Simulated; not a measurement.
**The substitutional impurity Pb_Ac in AcCl3 (P6_3/m) at charge 0**

How does the lattice of AcCl3 (P6_3/m) respond to Pb_Ac at charge 0, and which states lie at the filling edge? The model is a cell of 48 host atoms with 1 Ac taken out and 1 Pb put in.

Calculated with an electronic-structure code; plane-wave PAW DFT, r2SCAN; relaxation and single points of a defect supercell.

### 1. The starting structure

The cell holds 48 atoms: 11 Ac, 36 Cl and 1 Pb. Cell: a = 13.349 Å, b = 13.349 Å, c = 9.138 Å, α = 90.0°, β = 90.0°, γ = 120.0°. It derives from AcCl3 (space group P6_3/m). Nearest the centre at fractional (0.333, 0.333, 0.625): Pb29 at 0.00 Å, Cl34 at 3.04 Å, Cl47 at 3.04 Å, Cl37 at 3.04 Å, Cl40 at 3.05 Å, Cl16 at 3.05 Å, Cl44 at 3.05 Å, Cl20 at 3.05 Å.

Coordinates:

```xyz
48
Lattice="11.5605 6.6745 0.0000 -11.5605 6.6745 0.0000 0.0000 0.0000 9.1380" Properties=species:S:1:pos:R:3 pbc="T T T"
Ac   -3.8535    2.2248    3.4267
Ac    3.8535    2.2248    3.4267
Ac    0.0000    8.8993    3.4267
Ac   -7.7070    4.4497    1.1422
Ac    0.0000    4.4497    1.1422
Ac    7.7070    4.4497    1.1422
Cl   -5.6900    4.6468    3.4267
Cl    2.0171    4.6468    3.4267
Cl   -1.8365   11.3213    3.4267
Cl   -3.0158    4.0702    1.1422
Cl    4.6913    4.0702    1.1422
Cl    0.8378   10.7447    1.1422
Cl    1.8365    2.0276    1.1422
Cl   -2.0171    8.7021    1.1422
Cl    5.6900    8.7021    1.1422
Cl   -0.8378    2.6042    3.4267
Cl   -4.6913    9.2787    3.4267
Cl    3.0158    9.2787    3.4267
Cl   -8.8863    6.0979    3.4267
Cl   -1.1793    6.0979    3.4267
Cl    6.5277    6.0979    3.4267
Cl   -6.5277    7.2511    1.1422
Cl    1.1793    7.2511    1.1422
Cl    8.8863    7.2511    1.1422
Ac   -3.8535    2.2248    7.9957
Ac    3.8535    2.2248    7.9957
Ac    0.0000    8.8993    7.9957
Ac   -7.7070    4.4497    5.7112
Pb    0.0000    4.4497    5.7112
Ac    7.7070    4.4497    5.7112
Cl   -5.6900    4.6468    7.9957
Cl    2.0171    4.6468    7.9957
Cl   -1.8365   11.3213    7.9957
Cl   -3.0158    4.0702    5.7112
Cl    4.6913    4.0702    5.7112
Cl    0.8378   10.7447    5.7112
Cl    1.8365    2.0276    5.7112
Cl   -2.0171    8.7021    5.7112
Cl    5.6900    8.7021    5.7112
Cl   -0.8378    2.6042    7.9957
Cl   -4.6913    9.2787    7.9957
Cl    3.0158    9.2787    7.9957
Cl   -8.8863    6.0979    7.9957
Cl   -1.1793    6.0979    7.9957
Cl    6.5277    6.0979    7.9957
Cl   -6.5277    7.2511    5.7112
Cl    1.1793    7.2511    5.7112
Cl    8.8863    7.2511    5.7112
```

The host's dielectric constants go in as inputs: (3.43, 3.43, 3.72) for the electrons alone, (7.27, 7.27, 9.66) with the ions, from a response run on this crystal (DFPT, PBEsol) at that run's own cell.

The cell's shortest repeat is 9.1 Å.

The total moment is held at 1 μB.

### 2. Relaxing the atoms, r2SCAN

Each atom starts 0.05 Å or so off its site in a random direction: a symmetric start keeps its symmetry, and would miss off-centre moves and Jahn–Teller distortions. Forces are taken at one point at (¼, ¼, ¼). The electron count is odd, so at least one spin is unpaired; this run locks the moment at 1 μB.

q0_M1.relax/input.yaml reads:

```yaml
crystal:
  lattice:
    - [11.56053824, 6.67447992, 0.0]
    - [-11.56053829, 6.67447984, 0.0]
    - [0.0, 0.0, 4.56897723]
  atoms:
    - { symbol: Ac, position: [0.0, 0.33333333, 0.75] }
    - { symbol: Ac, position: [0.33333333, 0.0, 0.75] }
    - { symbol: Ac, position: [0.66666667, 0.66666667, 0.75] }
    - { symbol: Ac, position: [0.0, 0.66666667, 0.25] }
    - { symbol: Ac, position: [0.33333333, 0.33333333, 0.25] }
    - { symbol: Ac, position: [0.66666667, 0.0, 0.25] }
    - { symbol: Cl, position: [0.10201087, 0.59420012, 0.75] }
    - { symbol: Cl, position: [0.43534421, 0.26086679, 0.75] }
    - { symbol: Cl, position: [0.76867754, 0.92753346, 0.75] }
    - { symbol: Cl, position: [0.17447742, 0.43534421, 0.25] }
    - { symbol: Cl, position: [0.50781075, 0.10201087, 0.25] }
    - { symbol: Cl, position: [0.84114408, 0.76867754, 0.25] }
    - { symbol: Cl, position: [0.23132246, 0.07246654, 0.25] }
    - { symbol: Cl, position: [0.56465579, 0.73913321, 0.25] }
    - { symbol: Cl, position: [0.89798913, 0.40579988, 0.25] }
    - { symbol: Cl, position: [0.15885592, 0.23132246, 0.75] }
    - { symbol: Cl, position: [0.49218925, 0.89798913, 0.75] }
    - { symbol: Cl, position: [0.82552258, 0.56465579, 0.75] }
    - { symbol: Cl, position: [0.07246654, 0.84114408, 0.75] }
    - { symbol: Cl, position: [0.40579988, 0.50781075, 0.75] }
    - { symbol: Cl, position: [0.73913321, 0.17447742, 0.75] }
    - { symbol: Cl, position: [0.26086679, 0.82552258, 0.25] }
    - { symbol: Cl, position: [0.59420012, 0.49218925, 0.25] }
    - { symbol: Cl, position: [0.92753346, 0.15885592, 0.25] }
  supercell: [1, 1, 2]
  defects: [{ substitution: { at: 28, symbol: Pb } }]
basis:
  ecutwfc: 500
  xc_grid: 2
hamiltonian:
  xc: r2scan
kpoints:
  mp_grid: { grid: [1, 1, 1], shift: [0.25, 0.25, 0.25] }
magnetization:
  spin_polarized: true
  initial_magnetization: 1
  spin_locking: { lock_magnetization: hard }
scf:
  occupations: { method: fixed }
  max_iter: 60
output:
  forces: true
  charged_corrections: { epsilon: [3.43, 3.43, 3.72], static_epsilon: [7.27, 7.27, 9.66] }
relax:
  f_tol: 0.02
  max_steps: 80
  random_displacement: { amplitude: 0.05, seed: 9764 }
checkpoint:
  write: "../q0_M1.relax.run"
  compress: false
  write_wavefunctions: true
  write_every: 100000
```

Started as:

```bash
$ dft run input.yaml --threads 4 --pin off --max-ram 7536MiB --backend cpu --events-out ev --progress --plain --runs-dir out
```

Numbers of over 12 decimals in the logs are rounded to 6 here.

Output:

```text
[... repeated set-up lines and file paths are left out, and long positions are rounded to six places ...]
Warning: basis.ecutwfc = 500 eV is below the records' recommended 590 eV, and the density's cutoff is lower with it unless basis.ecutrho_ratio is high enough to keep the records' density cutoff: compare with a run at a higher cutoff
Warning: This run holds its total moment fixed (magnetization.spin_locking.lock_magnetization: hard) and mixes its density by anderson or broyden (scf.mixing.algorithm, typed or taken by auto). [...]
Engine: dft, aarch64-unknown-linux-gnu
Pseudopotentials: kind: paw
Pseudopotential: Ac, paw, valence charge 21, recommended cutoff 590 eV (normal), Ac.paw
Pseudopotential: Cl, paw, valence charge 7, recommended cutoff 500 eV (meta_gga), Cl.paw
Pseudopotential: Pb, paw, valence charge 14, recommended cutoff 500 eV (meta_gga), Pb.paw
Functional definition: r2SCAN
  parameter k0 = 0.174
  parameter k1 = 0.065
  parameter a1 = 4.9479
  exchange = r2scan_x(k0 = k0, k1 = k1, a1 = a1)
  correlation = r2scan_c
Crystal: 48 atoms, lattice volume = 1410.180 Å³
Basis set: ecut = 500 eV, 35895 PW (Γ), exchange–correlation on 240×240×150 points (8 copies of the dense FFT grid, shifted against one another)
Bands: 299, of which v1, the nominal top of the filled ones, is band 249 counted from 1 (248 counted from 0)
Symmetry: 1 space group operations
k-points: 1
Non-local potential: Ac, projectors of the file, l = 0: 3, l = 1: 3, l = 2: 3, l = 3: 3
Non-local potential: Cl, projectors of the file, l = 0: 2, l = 1: 2, l = 2: 2
Non-local potential: Pb, projectors of the file, l = 0: 2, l = 1: 2, l = 2: 2, l = 3: 2
PAW form: soft (Blöchl's): semilocal exchange-correlation on the pseudo side does not see the compensation charge
PAW frozen core: Ac, regenerated for the run's functional (the file was generated under x = pbe(κ = 0.804, μ = 0.219515), c = pbe(β = 0.066725))
PAW frozen core: Cl, regenerated for the run's functional (the file was generated under x = pbe(κ = 0.804, μ = 0.219515), c = pbe(β = 0.066725))
PAW frozen core: Pb, regenerated for the run's functional (the file was generated under x = pbe(κ = 0.804, μ = 0.219515), c = pbe(β = 0.066725))
PAW one-centre angular grid: Ac, 590 points (default); XC on 224 Gauss nodes
PAW one-centre angular grid: Cl, 302 points (default); XC on 160 Gauss nodes
PAW one-centre angular grid: Pb, 590 points (default); XC on 160 Gauss nodes
Initial density: superposition of atomic densities (chi_scale 0.1, normalization cell, long waves kept (reshape's long-wave potential 0.66 eV rms))
Starting moments: Σ|m| = 1 μB on 48 of 48 sites
Initial wavefunctions: pseudopotential atomic-orbital guess
Functional: x = r2scan, c = r2scan; τ floored in thin density (d = 2e-4 eV/Å³)
SCF iter   1: F=—  HF=-227576.223298 eV  |F-HF|=—  |Δ(HF+E_count)|=         —  Δρ=3.20e-2 (↑3.14e-2 ↓3.20e-2)  dr2=1.95e2  dr2_τ=4.81e-1  dr2_m=3.98e-2  M=1.000 μB ∫|m|=1.100 μB  β_m=1.20  ethr=3.10e-3  ⟨swp⟩=12.0  Hψ=2738  notcnv=0  defer=100
preconditioner: auto → Resta (q_TF=auto, 2.293 Å⁻¹)  ε∞=4.5  [insulator: Δε(μ)=0.134 eV  Ē_g=9.076 eV  n_scr=282 (ndim 8)  ℏωp=17.1 eV  f_vac=0.098  ε∞_Penn≈4.5]
spin=Collinear: Resta preconditioning applied to the charge; magnetization (m = ρ↑ − ρ↓) channel mixes plain (no charge-response kernel on spin).
SCF iter   2: F=—  HF=-227543.881774 eV  |F-HF|=—  |Δ(HF+E_count)|=    3.23e1  Δρ=1.63e-2 (↑1.61e-2 ↓1.63e-2)  dr2=5.50e1  dr2_τ=1.82e-1  dr2_m=4.70e-3  M=1.000 μB ∫|m|=1.184 μB  β_m=1.20  ethr=3.10e-3  ⟨swp⟩=9.0  Hψ=1533  notcnv=0  defer=97  κ⁻¹=1.0e0(r=1)
SCF iter   3: F=—  HF=-227529.833020 eV  |F-HF|=—  |Δ(HF+E_count)|=    1.40e1  Δρ=6.72e-3 (↑6.72e-3 ↓6.43e-3)  dr2=7.82e0  dr2_τ=4.90e-2  dr2_m=6.22e-3  M=1.000 μB ∫|m|=1.251 μB  β_m=1.20  ethr=3.10e-3  ⟨swp⟩=7.5  Hψ=1611  notcnv=0  defer=97  κ⁻¹=3.1e-2(r=2)
SCF iter   4: F=—  HF=-227527.777955 eV  |F-HF|=—  |Δ(HF+E_count)|=    2.06e0  Δρ=4.52e-3 (↑4.52e-3 ↓4.51e-3)  dr2=1.65e0  dr2_τ=4.61e-3  dr2_m=1.44e-3  M=1.000 μB ∫|m|=1.192 μB  β_m=1.20  ethr=1.57e-3  ⟨swp⟩=5.5  Hψ=1250  notcnv=0  defer=99  κ⁻¹=5.3e-3(r=3)
SCF iter   5: F=—  HF=-227527.419016 eV  |F-HF|=—  |Δ(HF+E_count)|=   3.59e-1  Δρ=2.67e-3 (↑1.97e-3 ↓2.67e-3)  dr2=4.19e-1  dr2_τ=4.35e-3  dr2_m=7.97e-3  M=1.000 μB ∫|m|=1.170 μB  β_m=1.20  ethr=3.32e-4  ⟨swp⟩=8.5  Hψ=2019  notcnv=0  defer=97  κ⁻¹=1.3e-3(r=4)
SCF iter   6: F=—  HF=-227527.376969 eV  |F-HF|=—  |Δ(HF+E_count)|=   4.20e-2  Δρ=1.37e-3 (↑1.25e-3 ↓1.37e-3)  dr2=1.56e-1  dr2_τ=8.09e-4  dr2_m=3.66e-4  M=1.000 μB ∫|m|=1.146 μB  β_m=1.20  ethr=8.43e-5  ⟨swp⟩=5.5  Hψ=1004  notcnv=0  defer=97  κ⁻¹=4.2e-4(r=5)
SCF iter   7: F=—  HF=-227527.395345 eV  |F-HF|=—  |Δ(HF+E_count)|=   1.84e-2  Δρ=1.89e-3 (↑6.79e-4 ↓1.89e-3)  dr2=1.03e-1  dr2_τ=1.77e-3  dr2_m=1.38e-2  M=1.000 μB ∫|m|=1.154 μB  β_m=1.20  ethr=3.15e-5  ⟨swp⟩=5.5  Hψ=783  notcnv=0  defer=97  κ⁻¹=1.6e-4(r=6)
SCF iter   8: F=—  HF=-227527.401534 eV  |F-HF|=—  |Δ(HF+E_count)|=   6.19e-3  Δρ=1.36e-3 (↑5.94e-4 ↓1.36e-3)  dr2=7.35e-2  dr2_τ=6.80e-4  dr2_m=5.03e-3  M=1.000 μB ∫|m|=1.145 μB  β_m=1.20  ethr=2.07e-5  ⟨swp⟩=4.5  Hψ=672  notcnv=0  defer=97  κ⁻¹=3.2e-5(r=7)
SCF iter   9: F=—  HF=-227527.401890 eV  |F-HF|=—  |Δ(HF+E_count)|=   3.56e-4  Δρ=4.89e-4 (↑4.68e-4 ↓4.89e-4)  dr2=1.77e-2  dr2_τ=9.55e-5  dr2_m=2.20e-4  M=1.000 μB ∫|m|=1.141 μB  β_m=1.20  ethr=1.48e-5  ⟨swp⟩=3.5  Hψ=775  notcnv=0  defer=97  κ⁻¹=2.3e-5(r=8)
SCF iter  10: F=—  HF=-227527.409961 eV  |F-HF|=—  |Δ(HF+E_count)|=   8.07e-3  Δρ=5.08e-4 (↑2.33e-4 ↓5.08e-4)  dr2=1.01e-2  dr2_τ=9.91e-5  dr2_m=7.62e-4  M=1.000 μB ∫|m|=1.147 μB  β_m=1.20  ethr=3.57e-6  ⟨swp⟩=4.0  Hψ=847  notcnv=0  defer=97  κ⁻¹=3.5e-5(r=8)
SCF iter  11: F=—  HF=-227527.412019 eV  |F-HF|=—  |Δ(HF+E_count)|=   2.06e-3  Δρ=1.50e-4 (↑1.31e-4 ↓1.50e-4)  dr2=1.48e-3  dr2_τ=1.10e-5  dr2_m=4.78e-5  M=1.000 μB ∫|m|=1.146 μB  β_m=1.20  ethr=2.04e-6  ⟨swp⟩=2.5  Hψ=790  notcnv=0  defer=97  κ⁻¹=7.1e-5(r=8)
SCF iter  12: F=—  HF=-227527.413386 eV  |F-HF|=—  |Δ(HF+E_count)|=   1.37e-3  Δρ=9.46e-5 (↑8.66e-5 ↓9.46e-5)  dr2=5.79e-4  dr2_τ=4.72e-6  dr2_m=8.88e-6  M=1.000 μB ∫|m|=1.144 μB  β_m=1.20  ethr=2.98e-7  ⟨swp⟩=2.0  Hψ=890  notcnv=0  defer=97  κ⁻¹=8.0e-5(r=8)
SCF iter  13: F=—  HF=-227527.413962 eV  |F-HF|=—  |Δ(HF+E_count)|=   5.76e-4  Δρ=5.65e-5 (↑5.65e-5 ↓5.63e-5)  dr2=1.99e-4  dr2_τ=1.75e-6  dr2_m=3.83e-6  M=1.000 μB ∫|m|=1.144 μB  β_m=1.20  ethr=1.17e-7  ⟨swp⟩=2.0  Hψ=822  notcnv=0  defer=97  κ⁻¹=1.4e-4(r=8)
[...]
SCF iter   5: F=—  HF=-227527.682012 eV  |F-HF|=—  |Δ(HF+E_count)|=   2.82e-4  Δρ=3.02e-5 (↑2.17e-5 ↓3.02e-5)  dr2=2.20e-5  dr2_τ=7.33e-7  dr2_m=3.78e-6  M=1.000 μB ∫|m|=1.149 μB  β_m=1.20  ethr=1.84e-8  ⟨swp⟩=2.0  Hψ=840  notcnv=0  defer=93  κ⁻¹=1.7e-3(r=4)
SCF iter   6: F=—  HF=-227527.682019 eV  |F-HF|=—  |Δ(HF+E_count)|=   6.56e-6  Δρ=1.68e-5 (↑1.12e-5 ↓1.68e-5)  dr2=9.54e-6  dr2_τ=1.25e-7  dr2_m=5.61e-7  M=1.000 μB ∫|m|=1.149 μB  β_m=1.20  ethr=4.42e-9  ⟨swp⟩=2.0  Hψ=850  notcnv=0  defer=93  κ⁻¹=3.0e-4(r=5)
SCF iter   7: F=—  HF=-227527.682020 eV  |F-HF|=—  |Δ(HF+E_count)|=   7.85e-7  Δρ=6.61e-6 (↑6.12e-6 ↓6.61e-6)  dr2=1.76e-6  dr2_τ=2.29e-8  dr2_m=7.16e-8  M=1.000 μB ∫|m|=1.149 μB  β_m=1.20  ethr=1.92e-9  ⟨swp⟩=2.0  Hψ=759  notcnv=0  defer=93  κ⁻¹=2.2e-4(r=6)
SCF iter   8: F=—  HF=-227527.682020 eV  |F-HF|=—  |Δ(HF+E_count)|=   7.54e-7  Δρ=5.07e-6 (↑2.31e-6 ↓5.07e-6)  dr2=1.02e-6  dr2_τ=1.06e-8  dr2_m=6.37e-8  M=1.000 μB ∫|m|=1.149 μB  β_m=1.20  ethr=3.55e-10  ⟨swp⟩=2.0  Hψ=821  notcnv=0  defer=93  κ⁻¹=3.0e-5(r=7)
SCF iter   9: F=—  HF=-227527.682020 eV  |F-HF|=—  |Δ(HF+E_count)|=   4.37e-9  Δρ=3.30e-6 (↑2.05e-6 ↓3.30e-6)  dr2=5.27e-7  dr2_τ=4.72e-9  dr2_m=2.26e-8  M=1.000 μB ∫|m|=1.149 μB  β_m=1.20  ethr=2.06e-10  ⟨swp⟩=2.0  Hψ=529  notcnv=0  defer=93  κ⁻¹=1.7e-5(r=8)
SCF iter  10: F=—  HF=-227527.682021 eV  |F-HF|=—  |Δ(HF+E_count)|=   1.13e-7  Δρ=2.06e-6 (↑1.11e-6 ↓2.06e-6)  dr2=1.39e-7  dr2_τ=2.00e-9  dr2_m=1.12e-8  M=1.000 μB ∫|m|=1.149 μB  β_m=1.20  ethr=1.06e-10  ⟨swp⟩=2.0  Hψ=774  notcnv=0  defer=93  κ⁻¹=5.7e-6(r=8)
SCF iter  11: F=—  HF=-227527.682021 eV  |F-HF|=—  |Δ(HF+E_count)|=   1.28e-8  Δρ=8.93e-7 (↑7.84e-7 ↓8.93e-7)  dr2=2.99e-8  dr2_τ=4.06e-10  dr2_m=9.74e-10  M=1.000 μB ∫|m|=1.149 μB  β_m=1.20  ethr=2.01e-11  ⟨swp⟩=3.0  Hψ=1478  notcnv=0  κ⁻¹=9.7e-5(r=8)
SCF iter  12: F=-227527.682021 eV  HF=-227527.682021 eV  |F-HF|=4.95e-9  |Δ(HF+E_count)|=   2.03e-8  Δρ=3.96e-7 (↑3.36e-7 ↓3.96e-7)  dr2=6.15e-9  dr2_τ=7.53e-11  dr2_m=2.38e-10  M=1.000 μB ∫|m|=1.149 μB  ethr=6.01e-12  ⟨swp⟩=3.0  Hψ=1320  notcnv=0
SCF 4 converged in 12 iterations: F = -227527.682021 eV  dr2 = 6.15e-9
relax step   4: F+E_penalty+E_count = -227527.68202062 eV  Δ(F+E_penalty+E_count) = -1.858e-3 eV  max|allowed force component| = 1.321e-2 eV/Å  Δτ_max = 0.0075 Å  (12 SCF iters, accepted)
NSCF: frozen V_eff on 1 k-points
the band table was solved once a step of the walk had ended and its energy, with any forces and stress, was formed, with the checks that follow a solve (3289 applications of the Hamiltonian). They found nothing against the state; [...]
iter 1 solved again at ethr=1.23e-12 eV; its pass at ethr=3.10e-3 eV (dr2=6.11e-9 eV) is discarded
SCF iter   1: F=—  HF=-227527.682021 eV  |F-HF|=—  |Δ(HF+E_count)|=         —  Δρ=3.96e-7 (↑3.35e-7 ↓3.96e-7)  dr2=6.16e-9  dr2_τ=7.53e-11  dr2_m=2.37e-10  M=1.000 μB ∫|m|=1.149 μB  β_m=1.20  ethr=1.23e-12  ⟨swp⟩=2.0  Hψ=2140  notcnv=0
SCF iter   2: F=-227527.682021 eV  HF=-227527.682021 eV  |F-HF|=3.43e-9  |Δ(HF+E_count)|=   2.33e-9  Δρ=2.59e-7 (↑2.43e-7 ↓2.59e-7)  dr2=3.73e-9  dr2_τ=3.03e-11  dr2_m=2.13e-11  M=1.000 μB ∫|m|=1.149 μB  ethr=1.23e-12  ⟨swp⟩=2.0  Hψ=1103  notcnv=0
SCF 5 converged in 2 iterations: F = -227527.682021 eV  dr2 = 3.73e-9
NSCF: frozen V_eff on 1 k-points
the band table was solved once a step of the walk had ended and its energy, with any forces and stress, was formed, with the checks that follow a solve (2250 applications of the Hamiltonian). They found nothing against the state; [...]
SCF converged after 2 iterations
Stability not checked: this state was not tested for a lower state beside it, because the mixer in use, unlike msr1, does not test its closes by its own steps (another_mixer; see scf.mixing.algorithm and scf.lower_state_search)
Magnetization: 1.0000 μB (249.0000 up, 248.0000 down)
Absolute magnetization: 1.1158 μB (∫|ρ↑−ρ↓|, with the PAW one-centre terms)
Spin contamination: 0.0008 ħ² per cell (⟨S²⟩ above its minimum at these occupations)
Per-site moments (μB) at R_I (Å): [(-0.000409366, 1.242245), (-0.000487075, 1.243623), (-0.000510585, 1.242743), [... 45 left out ...]
Free energy (F): -227527.682021 eV
Harris-Foulkes:  -227527.682021 eV  (|F-HF|=3.43e-9)
Internal energy: -227527.682021 eV  (E = F + TS)
E sigma→0 (E₀):  -227527.682021 eV
Fermi energy:    3.872203 (↑ 3.872203, ↓ 3.871590) eV
--- Per-component energies (eV) ---
  E_band       = -9156.647460
  E_kinetic    = 10429.051264
  E_local      = -57519.776061  (includes V_loc(G=0)·N_el)
  E_nonlocal   = 8275.130086
  E_hartree    = 21003.321246
  E_xc         = -10616.264545
  E_vxc        = -7756.570497  (∫ρ·V_xc dr)
  E_paw        = -162829.513761  (= ΣΔE_a)
  E_vpaw       = -5027.756535  (= ΣTr[D̂ρ^β])
  E_aug_tail   = 0.181489  (compensation charges beyond the density's cutoff)
  E_vtau       = 436.448938  (kinetic-family band-sum trace: ∫τ·v_τ [+ j·A + Jᵃ·Aᵃ] dr)
  E_ewald      = -36269.441549
  E_core_change = -0.370189  (= ΣΔE_core)
  E_smearing   = -0.000000  (= −TS)
  E_closure    = -0.000000  (closes the sum)
  Σ components = -227527.682021   (vs F -227527.682021, Δ=0.00e0)
--- Forces (eV/Å), atoms counted from 1 ---
  atom   1  Ac     0.00083214     0.00691456    -0.00015675
  atom   2  Ac     0.00695356    -0.00745748     0.00076366
  [... 5 atoms left out ...]
  atom   8  Cl    -0.00436018     0.00163171     0.01063165
  [... 7 atoms left out ...]
  atom  16  Cl     0.00479052     0.00193298     0.00884311
  [... 3 atoms left out ...]
  atom  20  Cl     0.00016949    -0.00799398     0.01106613
  [... 8 atoms left out ...]
  atom  29  Pb     0.00608228    -0.00642577    -0.00428566
  [... 2 atoms left out ...]
  atom  32  Cl    -0.00354986     0.00211595    -0.01102055
  [... 1 atom left out ...]
  atom  34  Cl     0.00428072    -0.00264188    -0.00244534
  [... 2 atoms left out ...]
  atom  37  Cl    -0.01321263     0.01000924    -0.00120080
  [... 2 atoms left out ...]
  atom  40  Cl     0.00412561     0.00376843    -0.00870931
  [... 3 atoms left out ...]
  atom  44  Cl     0.00289672    -0.00335251    -0.00734172
  [... 2 atoms left out ...]
  atom  47  Cl    -0.00331873    -0.00861929    -0.00266812
  [... 1 atom left out ...]
  max |Σ_I F_I| component: 8.09e-5 eV/Å
--- Band table (eV) ---
  k-point 0 ↑: bands = ["-69.6324", "-69.6323", "-69.6246", "-69.6237", [... 291 left out ...] "11.5002", "11.5236", "11.5752", "11.6298"]
  k-point 0 ↓: bands = ["-69.6322", "-69.6322", "-69.6246", "-69.6236", [... 291 left out ...] "11.5048", "11.5299", "11.5788", "11.6361"]
--- Relaxed structure (4 steps of the walk, 4 accepted, 0 SCFs on fresh bases) ---
  F+E_penalty+E_count = -227527.68202062 eV   max|allowed force component| = 1.321e-2 eV/Å
  atoms:
    - { symbol: Ac, position: [0.002866, 0.333443, 0.375932] }
    - { symbol: Ac, position: [0.333373, 0.003211, 0.375934] }
    [... 5 atoms left out ...]
    - { symbol: Cl, position: [0.434439, 0.261940, 0.377591] }
    [... 7 atoms left out ...]
    - { symbol: Cl, position: [0.160534, 0.232698, 0.377747] }
    [... 3 atoms left out ...]
    - { symbol: Cl, position: [0.405374, 0.506763, 0.377461] }
    [... 8 atoms left out ...]
    - { symbol: Pb, position: [0.333324, 0.334338, 0.625871] }
    [... 2 atoms left out ...]
    - { symbol: Cl, position: [0.433936, 0.261562, 0.873037] }
    [... 1 atom left out ...]
    - { symbol: Cl, position: [0.176830, 0.435623, 0.625229] }
    [... 2 atoms left out ...]
    - { symbol: Cl, position: [0.231378, 0.074652, 0.624771] }
    [... 2 atoms left out ...]
    - { symbol: Cl, position: [0.160523, 0.232910, 0.872645] }
    [... 3 atoms left out ...]
    - { symbol: Cl, position: [0.405505, 0.506583, 0.873026] }
    [... 2 atoms left out ...]
    - { symbol: Cl, position: [0.592139, 0.490357, 0.625515] }
    [... 1 atom left out ...]
```

Run time: 11 min. Hardware: 4 threads of Arm Neoverse V1, shared host; peak memory 5.5 GiB.

Relaxation path:

| step | energy less that of the first step (eV) | largest force component (eV/Å) |
| --- | --- | --- |
| 1 | 0.0000 | 0.4271 |
| 2 | -0.1789 | 0.3679 |
| 3 | -0.2658 | 0.0345 |
| 4 | -0.2677 | 0.0132 |

The atoms that moved most (Å, from the sites as typed, ahead of the random displacement, the mean shift of all atoms taken out):

| atom | dx | dy | dz | length |
| --- | --- | --- | --- | --- |
| Ac26 | -0.035 | 0.016 | -0.011 | 0.040 |
| Ac2 | -0.034 | 0.019 | 0.007 | 0.039 |
| Ac1 | 0.035 | 0.017 | 0.007 | 0.039 |
| Ac3 | 0.000 | -0.038 | 0.008 | 0.039 |
| Ac27 | 0.003 | -0.035 | -0.009 | 0.036 |
| Ac25 | 0.028 | 0.017 | -0.008 | 0.034 |
| Cl39 | 0.027 | 0.020 | -0.001 | 0.034 |
| Cl24 | 0.032 | 0.008 | -0.001 | 0.033 |

The largest force component ends at 0.0132 eV/Å, within the tolerance of 0.02 eV/Å. The energy fell by 0.27 eV, counted from the randomly displaced start.

Neighbours of Pb29 at the end:

| atom | distance (Å) |
| --- | --- |
| Cl34 | 3.003 |
| Cl47 | 3.013 |
| Cl44 | 3.017 |
| Cl40 | 3.019 |
| Cl37 | 3.025 |
| Cl32 | 3.025 |
| Cl20 | 3.027 |
| Cl16 | 3.029 |
| Cl8 | 3.034 |

(Continued in part 2 of 3.)

[Logs are printed without paths, hosts, clocks, repeated set-up lines and the standing remarks that a program may print on its own settings, such as how far it seeks lower states.]

[Hosts, paths, dates, database ids (printed as entryN), source tags and the programs' standing remarks are cut or masked in the printed files.]

[A defect's name tells the site on which it was built; relaxed atoms can leave that site.]

[For some hosts the program warned that the k-mesh of the response run may be too coarse for force constants and the static dielectric constant; such warnings are not shown here.]
